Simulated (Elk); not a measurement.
# Does VAu4 carry moments in Elk?, part 2 of 2

Wanted: the moments of VAu4 and the energy gained by spin polarisation.

Elk 11.2.3 (patched build); PBE; all-electron APW+lo, Dirac cores, scalar-relativistic bands.

So far. Step 2 (Run 1 (ferro +)): After 32 cycles the largest moment stands at 1.79 μB.

**3. Run 2 (no spin polarisation)**

This run holds no moments, which gives a state to set the others against.

Contents of elk.in:

```
tasks
  0

xctype
  20

rgkmax
  7.0

nempty
  8

swidth
  0.001837

epsengy
  1e-05

maxscl
  100

lmaxi
  3

sppath
  './'

avec
  -6.13315371076 6.13315371076 3.80785109125
  6.13315371076 -6.13315371076 3.80785109125
  6.13315371076 6.13315371076 -3.80785109125

atoms
  2
  'V.in'
  1
  0.0000000000 0.0000000000 0.0000000000   0.000000 0.000000 0.000000
  'Au.in'
  4
  0.6034164200 0.2047435500 0.8081599700   0.000000 0.000000 0.000000
  0.3965835800 0.7952564500 0.1918400300   0.000000 0.000000 0.000000
  0.2047435500 0.3965835800 0.6013271300   0.000000 0.000000 0.000000
  0.7952564500 0.6034164200 0.3986728700   0.000000 0.000000 0.000000

ngridk
  12 12 12
```

The run is started by

```bash
$ OMP_NUM_THREADS=16 elk
```

Numbers of over 12 decimals in the logs are rounded to 6 here.

The log of the run:

```text
Warning(gndstate): core states of species 2 leak from the muffin-tin :   0.2175630845E-03

--- INFO.OUT ---
┌─────────────────────────┐
│ Elk code version 11.2.3 │
└─────────────────────────┘

All units are atomic (Hartree, Bohr, etc.)

┌─────────────────────────────────────────────────┐
│ Ground-state run starting from atomic densities │
└─────────────────────────────────────────────────┘

Lattice vectors :
  -6.133153711       6.133153711       3.807851091
   6.133153711      -6.133153711       3.807851091
   6.133153711       6.133153711      -3.807851091

Species : 1 (V)
 parameters loaded from : V.in
 name : vanadium
 nuclear charge    :   -23.00000000
 electronic charge :    23.00000000
 atomic mass :    92860.67382
 muffin-tin radius :    2.400000000
 number of radial points in muffin-tin :    993
 inner part over the whole radius :   0.9920165687E-02
 number on inner part of muffin-tin    :    699
 approximate nuclear radius :   0.6897515165E-04
 number of mesh points to nuclear radius :    327
 atomic positions (lattice), magnetic fields (Cartesian) :
  1 :   0.00000000  0.00000000  0.00000000    0.00000000  0.00000000  0.00000000

Species : 2 (Au)
 parameters loaded from : Au.in
 name : gold
 nuclear charge    :   -79.00000000
 electronic charge :    79.00000000
 atomic mass :    359048.0562
 muffin-tin radius :    2.651947224
 number of radial points in muffin-tin :   1393
 inner part over the whole radius :   0.9965142308E-02
 number on inner part of muffin-tin    :    999
 approximate nuclear radius :   0.1033733540E-03
 number of mesh points to nuclear radius :    525
 atomic positions (lattice), magnetic fields (Cartesian) :
  1 :  -0.39658358  0.20474355 -0.19184003    0.00000000  0.00000000  0.00000000
  2 :   0.39658358 -0.20474355  0.19184003    0.00000000  0.00000000  0.00000000
  3 :   0.20474355  0.39658358 -0.39867287    0.00000000  0.00000000  0.00000000
  4 :  -0.20474355 -0.39658358  0.39867287    0.00000000  0.00000000  0.00000000

Total number of atoms per unit cell :    5
Total muffin-tin volume :    370.4009500
 ratio of muffin-tin to unit cell volume :   0.6464939208

Spin treatment :
 spin-unpolarised

Number of Bravais lattice symmetries :   16
Number of crystal symmetries         :    8
Crystal has inversion symmetry
Real symmetric eigensolver will be used

k-point grid :     12    12    12
k-point offset :    0.000000000       0.000000000       0.000000000
k-point set is reduced with full crystal symmetry group
Total number of k-points :      242

Muffin-tin radius times maximum |G+k| :    7.000000000
 using average radius
Maximum |G+k| for APW functions       :    2.690695573
Maximum (1/2)|G+k|²                   :    3.619921334
Maximum |G| for potential and density :    12.00000000
Constant for pseudocharge density :    8
 order of it for each species :   15  15
 order of it for pair densities of each species (exact exchange by exxq0 0: 15) :    8  10
Radial integration step length :    1

G-vector grid sizes :     40    40    40
Number of G-vectors :    16723

Maximum angular momentum used for
 APW functions            :    8
 outer part of muffin-tin :    6
 inner part of muffin-tin :    3

Number of empty states         :     40
Total number of valence states :    109
Total number of core states    :    202

Third-order local-orbitals added for an l without core states : T
Total number of local-orbitals :    170

Exchange-correlation functional :     20     0     0
 Perdew-Burke-Ernzerhof, Phys. Rev. Lett. 77, 3865 (1996)
 gradient requirement :    1
 generalised gradient approximation (GGA)

Smearing type :    3
 Fermi-Dirac
Smearing width :   0.1837000000E-02
Effective electronic temperature (K) :    580.0787206

Mixing type :    3
 Broyden mixing, J. Phys. A: Math. Gen. 17, L317 (1984)

Kohn-Sham potential initialised from atomic data

┌──────────────────────────────┐
│ Self-consistent loop started │
└──────────────────────────────┘

┌─────────────────┐
│ Loop number : 1 │
└─────────────────┘

Energies :
 Fermi                       :     0.157026
 sum of occupied eigenvalues :     -47447.114053335
 electron kinetic            :      88473.296386829
 core electron kinetic       :      84891.725921417
 Coulomb                     :     -164108.38084747
 Coulomb potential           :     -134032.68013359
 nuclear-nuclear             :     -7198.2454258253
 electron-nuclear            :     -179967.45659380
 Hartree                     :      23057.321172154
 Madelung                    :     -97092.040780680
 xc potential                :     -1887.7303065768
 exchange                    :     -1485.0356293718
 correlation                 :     -20.488072278050
 electron entropic           :    -0.27043917726655E-02
 total energy                :     -77140.610866687

Density of states at Fermi energy :    251.7211647
 (states/Hartree/unit cell)

Estimated indirect band gap :   0.5462921078E-04
 from k-point 187 to k-point 34
Estimated direct band gap   :   0.8078198279E-03
 at k-point 52

Charges :
 core                        :    202.0000000
 valence                     :    137.0000000
 interstitial                :    6.737081678
 muffin-tins (core leakage)
  species : 1 (V)
   atom 1                    :    22.88684539     ( -0.2221826243E-06)
  species : 2 (Au)
   atom 1                    :    77.34401823     (  0.2416924488E-03)
   atom 2                    :    77.34401823     (  0.2416924488E-03)
   atom 3                    :    77.34401823     (  0.2416924488E-03)
   atom 4                    :    77.34401823     (  0.2416924488E-03)
 total in muffin-tins        :    332.2629183
 total calculated charge     :    338.9971044
 total charge                :    339.0000000
 error                       :   0.2895565272E-02

[... earlier loops left out ...]

┌──────────────────┐
│ Loop number : 21 │
└──────────────────┘

Energies :
 Fermi                       :     0.321379
 sum of occupied eigenvalues :     -47420.731975224
 electron kinetic            :      88510.608717945
 core electron kinetic       :      84892.585057322
 Coulomb                     :     -164144.09038107
 Coulomb potential           :     -133959.03352044
 nuclear-nuclear             :     -7198.2454258253
 electron-nuclear            :     -180114.33176272
 Hartree                     :      23168.486807475
 Madelung                    :     -97164.573620847
 xc potential                :     -1972.3071727307
 exchange                    :     -1486.9528620934
 correlation                 :     -20.499150648829
 electron entropic           :    -0.25738649773059E-02
 total energy                :     -77140.936249728

Density of states at Fermi energy :    243.3833935
 (states/Hartree/unit cell)

Estimated indirect band gap :   0.4710704601E-04
 from k-point 34 to k-point 200
Estimated direct band gap   :   0.2455908820E-02
 at k-point 11

Charges :
 core                        :    202.0000000
 valence                     :    137.0000000
 interstitial                :    5.929797858
 muffin-tins (core leakage)
  species : 1 (V)
   atom 1                    :    21.32921108     ( -0.2221843580E-06)
  species : 2 (Au)
   atom 1                    :    77.93524777     (  0.2175630845E-03)
   atom 2                    :    77.93524777     (  0.2175630845E-03)
   atom 3                    :    77.93524777     (  0.2175630845E-03)
   atom 4                    :    77.93524777     (  0.2175630845E-03)
 total in muffin-tins        :    333.0702021
 total calculated charge     :    338.9970768
 total charge                :    339.0000000
 error                       :   0.2923180188E-02

┌──────────────────────────────┐
│ Self-consistent loop stopped │
└──────────────────────────────┘

Warning : core states of species 2 leak from the muffin-tin :   0.2175630845E-03

Wrote STATE.OUT
```

It took 2.1 min on 16 threads of Arm Neoverse V2, shared host; peak memory 0.95 GiB.

Read from the output:

```yaml
density_of_states_at_the_fermi_level: 8.944 states/eV/cell
final_state: non-magnetic (no spin polarisation)
```

It lies 298 meV a seeded atom over the first start.

**4. Energies of the orders**

These are free energies at a smearing of 0.05 eV, so its entropy term is in the differences. They are divided by the number of seeded atoms, so that cells of unlike size compare.

Orders:

```csv
start,final state,typed order kept,energy over the lowest (meV a seeded atom),largest sphere moment (μB),net moment (μB a primitive cell),DOS at the Fermi level (states/eV a primitive cell),mesh matched,CPU time (s)
ferro +,ferromagnetic,yes,0,1.787,1.904,4.181,yes,23794
no spin polarisation,non-magnetic,-,297.5,0,0,8.944,yes,1711
```

**5. Results**

```yaml
lower_run: with moments
largest_site_moment: 1.79 μB
energy_gained_by_spin_polarisation: 298 meV a seeded atom
```

**Reading.** The crystal holds moments, up to 1.79 μB, and gains 298 meV a seeded atom by them. No antiferromagnetic order was tried, so the session says nothing on how the moments order.

[Logs and program files are shortened in this print: banners, set-up blocks, solver, clock and traceback lines can be left out without a mark of their own.]

[Logs are printed without paths, hosts, clocks, repeated set-up lines and the standing remarks that a program may print on its own settings, such as how far it seeks lower states.]

[Hosts, paths, dates, database ids (printed as entryN), source tags and the programs' standing remarks are cut or masked in the printed files.]

[Where a cell is said to come from a database of computed structures, the database is the Materials Project.]
